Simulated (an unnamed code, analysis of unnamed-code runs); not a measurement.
# Charge state +1 of V_F in ScOF (P2_1/c), part 2 of 2

How does the lattice of ScOF (P2_1/c) respond to V_F at charge +1, and which states lie at the filling edge? The model is a cell of 144 host atoms with 1 F taken out.

unnamed code; plane-wave PAW DFT, PBEsol; relaxation and single points of a defect supercell at fixed charge in a uniform background.

So far: Set-up; Relaxation, PBEsol.

## 3. Single point

Level of this step: plane-wave PAW DFT, PBEsol; single point of a charged defect supercell on the structure relaxed with PBEsol (unnamed code).

This run also reports how far each state near the gap is spread.

qp1.point/input.yaml reads:

```yaml
crystal:
  checkpoint: "../qp1.relax_smeared.run"
  host: checkpoint
total_charge: 1
basis:
  ecutwfc: 420
  xc_grid: 2
hamiltonian:
  xc: pbesol
kpoints:
  mp_grid: { grid: [1, 1, 1] }
scf:
  occupations: { method: fermi_dirac, width: 0.01 }
  max_iter: 60
output:
  forces: true
  eigenvalues: true
  charged_corrections:
    epsilon: [[3.33, 0.0, -0.09], [0.0, 4.06, 0.0], [-0.09, 0.0, 3.96]]
    static_epsilon: [[9.23, 0.0, -0.78], [0.0, 15.47, 0.0], [-0.78, 0.0, 14.34]]
    defect_position: [0.423332, 0.451965, 0.32953]
  eigenstates: { localisation: true }
  populations: true
  band_densities: [{ bands: [v1, v1] }, { bands: [c1, c1] }]
  write_density: true
  write_potential: true
  volumetric_format: npy
checkpoint:
  read: "../qp1.relax_smeared.run"
  write: "../qp1.point.run"
  compress: false
  write_wavefunctions: false
  write_every: 100000
```

Run with:

```bash
dft run input.yaml --threads 4 --pin off --max-ram 15073MiB --backend cpu --events-out ev --progress --plain --runs-dir out
```

Numbers of over 12 decimals in the logs are rounded to 6 here.

The log of the run:

```text
[...]
crystal.checkpoint: the structure is that of <dir>, a `relax` run, at its step 5: its result, under pbesol at a charge of 1 e; 143 atoms read, 0 with a starting moment; crystal.structure_sha256 for this input is
[...]
Crystal: 143 atoms, lattice volume = 1627.194 Å³
Basis set: ecut = 420 eV, 31801 PW (Γ), exchange–correlation on 160×200×144 points (8 copies of the dense FFT grid, shifted against one another)
Bands: 715, of which v1, the nominal top of the filled ones, is band 572 counted from 1 (571 counted from 0)
Symmetry: 1 space group operations
[...]
k-points: 1
[...]
Stability of the state it starts from, as read at its close in the unpolarized treatment: not read negative (Ritz values of 1 − χ₀K, real part plus size of imaginary part, from 1.1 to 1.6, by its mixing steps under no symmetry)
[...]
SCF iter   1: F=—  HF=-166187.895298 eV  |F-HF|=—  |Δ(HF+E_count)|=         —  Δρ=1.82e-6  dr2=4.21e-8  ethr=1.16e-11  ⟨swp⟩=7.0  Hψ=1812  notcnv=0
[...]
SCF iter   2: F=-166187.895298 eV  HF=-166187.895298 eV  |F-HF|=4.63e-9  |Δ(HF+E_count)|=  1.46e-10  Δρ=6.34e-7  dr2=9.63e-9  ethr=3.68e-12  ⟨swp⟩=8.0  Hψ=3754  notcnv=0
SCF 1 converged in 2 iterations: F = -166187.895298 eV  dr2 = 9.63e-9
[...]
SCF converged after 2 iterations
Free energy (F): -166187.895298 eV
[...]
Internal energy: -166187.895298 eV  (E = F + TS)
E sigma→0 (E₀):  -166187.895298 eV
Fermi energy:    9.618877 eV
[...]
--- Forces (eV/Å), atoms counted from 1 ---
  atom   1  Sc    -0.00010149     0.00386591     0.00095999
  atom   2  Sc    -0.00133755     0.00235304    -0.00045953
  [... 5 atoms left out ...]
  atom   8  Sc    -0.00097298    -0.00262932     0.00084253
  [... 1 atom left out ...]
  atom  10  Sc     0.00203261    -0.00015524     0.00040133
  [... 9 atoms left out ...]
  atom  20  O      0.00135723     0.00086983    -0.00003632
  [... 6 atoms left out ...]
  atom  27  F     -0.00006258     0.00068743    -0.00178814
  [... 6 atoms left out ...]
  atom  34  F      0.00000423     0.00053723    -0.00035528
  [... 35 atoms left out ...]
  atom  70  F     -0.00068667     0.00002491    -0.00059137
  [... 2 atoms left out ...]
  atom  73  Sc     0.00050668    -0.00308892     0.00183467
  [... 13 atoms left out ...]
  atom  87  O      0.00094495     0.00140558    -0.00116761
  [... 12 atoms left out ...]
  atom 100  F     -0.00167838     0.00219638     0.00039866
  [... 2 atoms left out ...]
  atom 103  F     -0.00119631     0.00058025    -0.00130908
  [... 40 atoms left out ...]
  max |Σ_I F_I| component: 1.91e-5 eV/Å
[...]
F Makov-Payne    = n/a  (the rows are of the electrons' constant alone; dft place-levels tells what screens the charge)
[...]
--- Band table (eV) ---
[...]
--- Löwdin populations: 143 sites ---
  site symbol       q [e]
     0     Sc      9.7702
     1     Sc      9.7724
  [... 5 atoms left out ...]
     7     Sc      9.8059
  [... 1 atom left out ...]
     9     Sc      9.8043
  [... 9 atoms left out ...]
    19      O      6.6805
  [... 6 atoms left out ...]
    26      F      7.4827
  [... 6 atoms left out ...]
    33      F      7.4847
  [... 35 atoms left out ...]
    69      F      7.4847
  [... 2 atoms left out ...]
    72     Sc      9.8046
  [... 13 atoms left out ...]
    86      O      6.7062
  [... 12 atoms left out ...]
    99      F      7.4861
  [... 2 atoms left out ...]
   102      F      7.4784
  [... 40 atoms left out ...]
  spilling = 0.002819 (of n_electrons = 1144.000000)
--- Band densities, each state counted as filled ---
  window                                       electrons  max residual (eV)  cut levels
  bands: [v1, v1]                               2.000000             2.8e-9           0
  bands: [c1, c1]                               2.000000             6.5e-5           0
```

Run time: 43 s. Hardware: 4 threads of Arm Neoverse V1, shared host; peak memory 3 GiB.

From eigenstates.tsv, first k-point; energies on the run's zero. The participation number counts the atoms that a state is spread over, of 143; bands count from 0.

```tsv
spin	band	energy (eV)	occupation	participation	largest share on	share
both	566	7.336	2.00	31.3	O14	0.06
both	567	7.346	2.00	17.5	O127	0.09
both	568	7.352	2.00	14.6	O131	0.13
both	569	7.360	2.00	24.6	O92	0.06
both	570	7.372	2.00	25.5	O88	0.07
both	571	7.379	2.00	22.5	O16	0.08
both	572	11.853	0.00	11.0	Sc8	0.22
both	573	11.949	0.00	64.0	Sc8	0.04
both	574	12.025	0.00	46.9	Sc10	0.04
both	575	12.043	0.00	53.3	Sc8	0.04
both	576	12.056	0.00	40.7	Sc40	0.06
```

Under PBEsol at the zone centre alone, the highest filled state is spread over 22 of 143 atoms, and the lowest empty one, 4.47 eV above it, is spread over 11 of 143 atoms.

Valence electrons by atom (Löwdin), nearest atoms first, with the excess over far atoms of the same element, which can also hold differences between inequivalent host sites (the log counts sites from 0):

```tsv
atom	distance from the centre (Å)	electrons	excess
O87	2.27	6.706	0.037
Sc8	2.29	9.806	0.033
Sc10	2.34	9.804	0.031
F103	2.36	7.478	0.004
Sc73	2.39	9.805	0.031
F70	2.50	7.485	0.010
F27	2.62	7.483	0.008
F100	2.64	7.486	0.012
```

Smooth density of the highest filled band in the bc plane at fractional x = 0.423, through the centre, with atoms of Sc and O and F within 0.45 Å of it.

Ten steps, logarithmic in the rise over the least value, from '0' (0.000 Å⁻³) to '9' (0.064 Å⁻³), each cell a mean:
```
00024776530000000000000000100000000000000
00001331100000000000000000000000000000000
00000000000000000000000000000000000000100
00012320000000000000000000000000000001321
00125763310000000000000012310000000000022
00025999841000000000000013543100000000000
13213569852000000000000012323100000000000
14520025541220000000000000001000000000000
13310001212431000000001100000000000001100
13310011102441000000000000000000110002200
00000155421342000000000001100000000000000
00001477520010000000000002332100000000000
00001454200000000000000001122100000000000
00000121000000000000000000000000000000000
00000000000000000000000000000000000000100
00000110000000000000000000000000000001322
00001342000000000000000013311000000000133
00001377410000000000000024654200000000011
12210267520000000000000013533200000000000
13420123321120000000000001101100000000000
14420000002442000000000000000000000001000
14420013313441000000000000000000110002100
00013457632431000000000000000000000000000
00025899741110000000000000111000000000000
```
Columns run along b (14.5 Å), rows up along c (10.4 Å). Atoms in or near the plane, at fractional coordinates: Sc at (0.04, 0.14), Sc at (0.27, 0.11), O at (0.16, 0.01), O at (0.16, 0.26), Sc at (0.04, 0.64), Sc at (0.27, 0.61), O at (0.16, 0.51), O at (0.16, 0.76), F at (0.45, 0.83), F at (0.41, 0.56), Sc at (0.55, 0.13), Sc at (0.77, 0.11), O at (0.66, 0.00), O at (0.66, 0.25) and more.

Smooth density of the lowest empty band in the bc plane at fractional x = 0.423, through the centre, with atoms of Sc and O and F within 0.45 Å of it.

Ten steps, logarithmic in the rise over the least value, from '0' (-0.01 × 1e-2 Å⁻³) to '9' (9.28 × 1e-2 Å⁻³), each cell a mean:
```
00000000000000000000000001321122210000000
00000000000000000000000000101121100000000
00000000000000000000000000000111100000000
00000000000000000010000000000111000000000
00000000000000000000000000000011100000000
00000110000000000000001110000011110000000
00000110000100000000012221000001210000000
11110000001310111100244310000003431000000
23210000133431211100144200000234530000001
11011000134433211320023200000145530000000
00001110002311115751134310011135310000000
00000221001100113531333310221123200000000
00000001000001344445554311330111100000000
00000000000002456777665420110011000000000
00000000000002567888776431000011000000000
00000000000013578898876531010011100000000
00000110000013567899887531230011100000000
00001220000012457788998641232222110000000
00000100000012345678999730143333310000000
11100000000001122356799601001245420000000
11100000111111001112269951000036520000000
00000000012221002210368851001246630000000
00000000000000000000122442111025640000000
00000000000000001100000111431123431000000
```
Columns run along b (14.5 Å), rows up along c (10.4 Å). Atoms in or near the plane, at fractional coordinates: Sc at (0.04, 0.14), Sc at (0.27, 0.11), O at (0.16, 0.01), O at (0.16, 0.26), Sc at (0.04, 0.64), Sc at (0.27, 0.61), O at (0.16, 0.51), O at (0.16, 0.76), F at (0.45, 0.83), F at (0.41, 0.56), Sc at (0.55, 0.13), Sc at (0.77, 0.11), O at (0.66, 0.00), O at (0.66, 0.25) and more.

Valence density in the bc plane at fractional x = 0.423, through the centre, with atoms of Sc and O and F within 0.45 Å of it. It is the smooth field of the valence electrons, not physical close to the nuclei.

Values in units of 1e0 e/Å³, 13 rows by 16 columns, each cell a mean:
```
0.0 0.2 2.2 0.7 0.1 0.1 0.1 0.1 0.0 0.2 2.4 0.9 0.1 0.1 0.1 0.1
0.2 0.1 0.3 0.1 0.0 0.0 1.0 3.0 0.2 0.1 0.3 0.1 0.0 0.0 0.9 3.5
0.3 0.3 2.8 0.7 0.0 0.0 1.3 5.5 0.3 0.3 2.7 0.7 0.0 0.0 1.0 5.4
0.9 0.8 3.4 1.2 0.2 0.1 0.1 0.3 0.9 0.8 3.5 1.2 0.2 0.1 0.1 0.3
3.0 2.3 0.3 1.0 4.2 0.6 0.5 0.3 3.0 2.3 0.4 1.1 4.0 0.6 0.6 0.3
0.5 0.7 1.8 1.2 4.3 0.9 2.5 1.0 0.5 0.8 1.7 1.1 4.5 0.9 1.5 0.5
0.0 0.4 4.4 1.3 0.2 0.1 0.4 0.3 0.0 0.5 4.6 1.1 0.3 0.1 0.2 0.1
0.1 0.1 0.6 0.3 0.1 0.1 0.0 0.0 0.0 0.1 0.6 0.3 0.1 0.0 0.3 0.7
0.3 0.2 0.8 0.3 0.0 0.0 0.0 0.0 0.0 0.2 0.7 0.2 0.0 0.0 1.5 6.9
0.3 0.5 4.6 1.3 0.1 0.0 0.0 0.0 0.1 0.5 4.5 1.2 0.1 0.0 0.3 1.6
2.4 1.7 1.2 0.8 1.4 0.2 0.2 0.1 1.8 1.6 1.3 0.8 1.3 0.2 0.2 0.2
1.9 1.7 0.4 1.3 6.1 1.1 1.6 0.6 2.2 2.4 0.4 1.2 6.0 1.2 1.4 0.5
0.1 0.5 4.2 1.2 1.4 0.3 0.5 0.3 0.1 0.5 3.9 1.2 1.5 0.4 0.6 0.3
```
Columns run along b (14.5 Å), rows up along c (10.4 Å). Atoms in or near the plane, at fractional coordinates: Sc at (0.04, 0.14), Sc at (0.27, 0.11), O at (0.16, 0.01), O at (0.16, 0.26), Sc at (0.04, 0.64), Sc at (0.27, 0.61), O at (0.16, 0.51), O at (0.16, 0.76), F at (0.45, 0.83), F at (0.41, 0.56), Sc at (0.55, 0.13), Sc at (0.77, 0.11), O at (0.66, 0.00), O at (0.66, 0.25) and more.

From the caveats of place-levels on the PBEsol run of this state at the zone centre alone, each cut to its opening words:

- charge +1: it parts from the run at its places by a charge that spreads by about 2.5 Å along one vector (1.9 Å or more is wide), by its potential at epsilon [[3.33, 0, [...]
- charge +1: its only k-point is the zone centre, where a defect's energies can be off by tenths of an eV or more
- charge +1: its displacements don't fall off away from the defect: farther atoms stand 0.014 Å off the host's places

## 4. What came out

```
charge                                                                 : +1
total moment                                                           : none, the run has no spin polarisation
energy gained in the first finished relaxation of this state as set up : 7.01 eV, from the randomly displaced start
largest displacement from the ideal sites                              : 0.28 Å
atoms nearest to the centre                                            : O 2.27, Sc 2.29, Sc 2.34, F 2.36, Sc 2.39, F 2.50 Å
highest filled state at the first k-point                              : spread over 22 of 143 atoms
lowest empty state at the first k-point                                : 4.47 eV above it, spread over 11 of 143 atoms
```

In words: At charge +1 the cell relaxes by 7.01 eV from its start (a figure that depends in part on that start) in its first finished relaxation; after the last one (PBEsol) atoms stand up to 0.28 Å from the ideal sites; at the first k-point the highest filled state is spread over 22 of 143 atoms and the lowest empty one lies 4.47 eV above it. place-levels (PBEsol) holds charge +1 at 0 μB, and puts (+1/0) at 3.77 eV above the valence top, with a gap of 4.55 eV. The energy fell by 7.013 eV from the randomly displaced start; against the sites as typed, O87 ends farthest off, by 0.28 Å, once the mean shift is taken out. Against a neutral run at the same places, place-levels reads the difference in charge as wide (2.49 Å where it is widest against the cell, wide from 1.87 Å); the carrier so read can be that of either run. Keep in mind: sampling at the zone centre alone can move energies of charged and open-shell states by tenths of an eV or more in cells of this size; PBEsol makes the gap too small and tends to spread out bound carriers.

[Logs are printed without paths, hosts, clocks, repeated set-up lines and the standing remarks that a program may print on its own settings, such as how far it seeks lower states.]

[Hosts, paths, dates, database ids (printed as entryN), source tags and the programs' standing remarks are cut or masked in the printed files.]

[A defect's name tells the site on which it was built; relaxed atoms can leave that site.]

[For some hosts the program warned that the k-mesh of the response run may be too coarse for force constants and the static dielectric constant; such warnings are not shown here.]
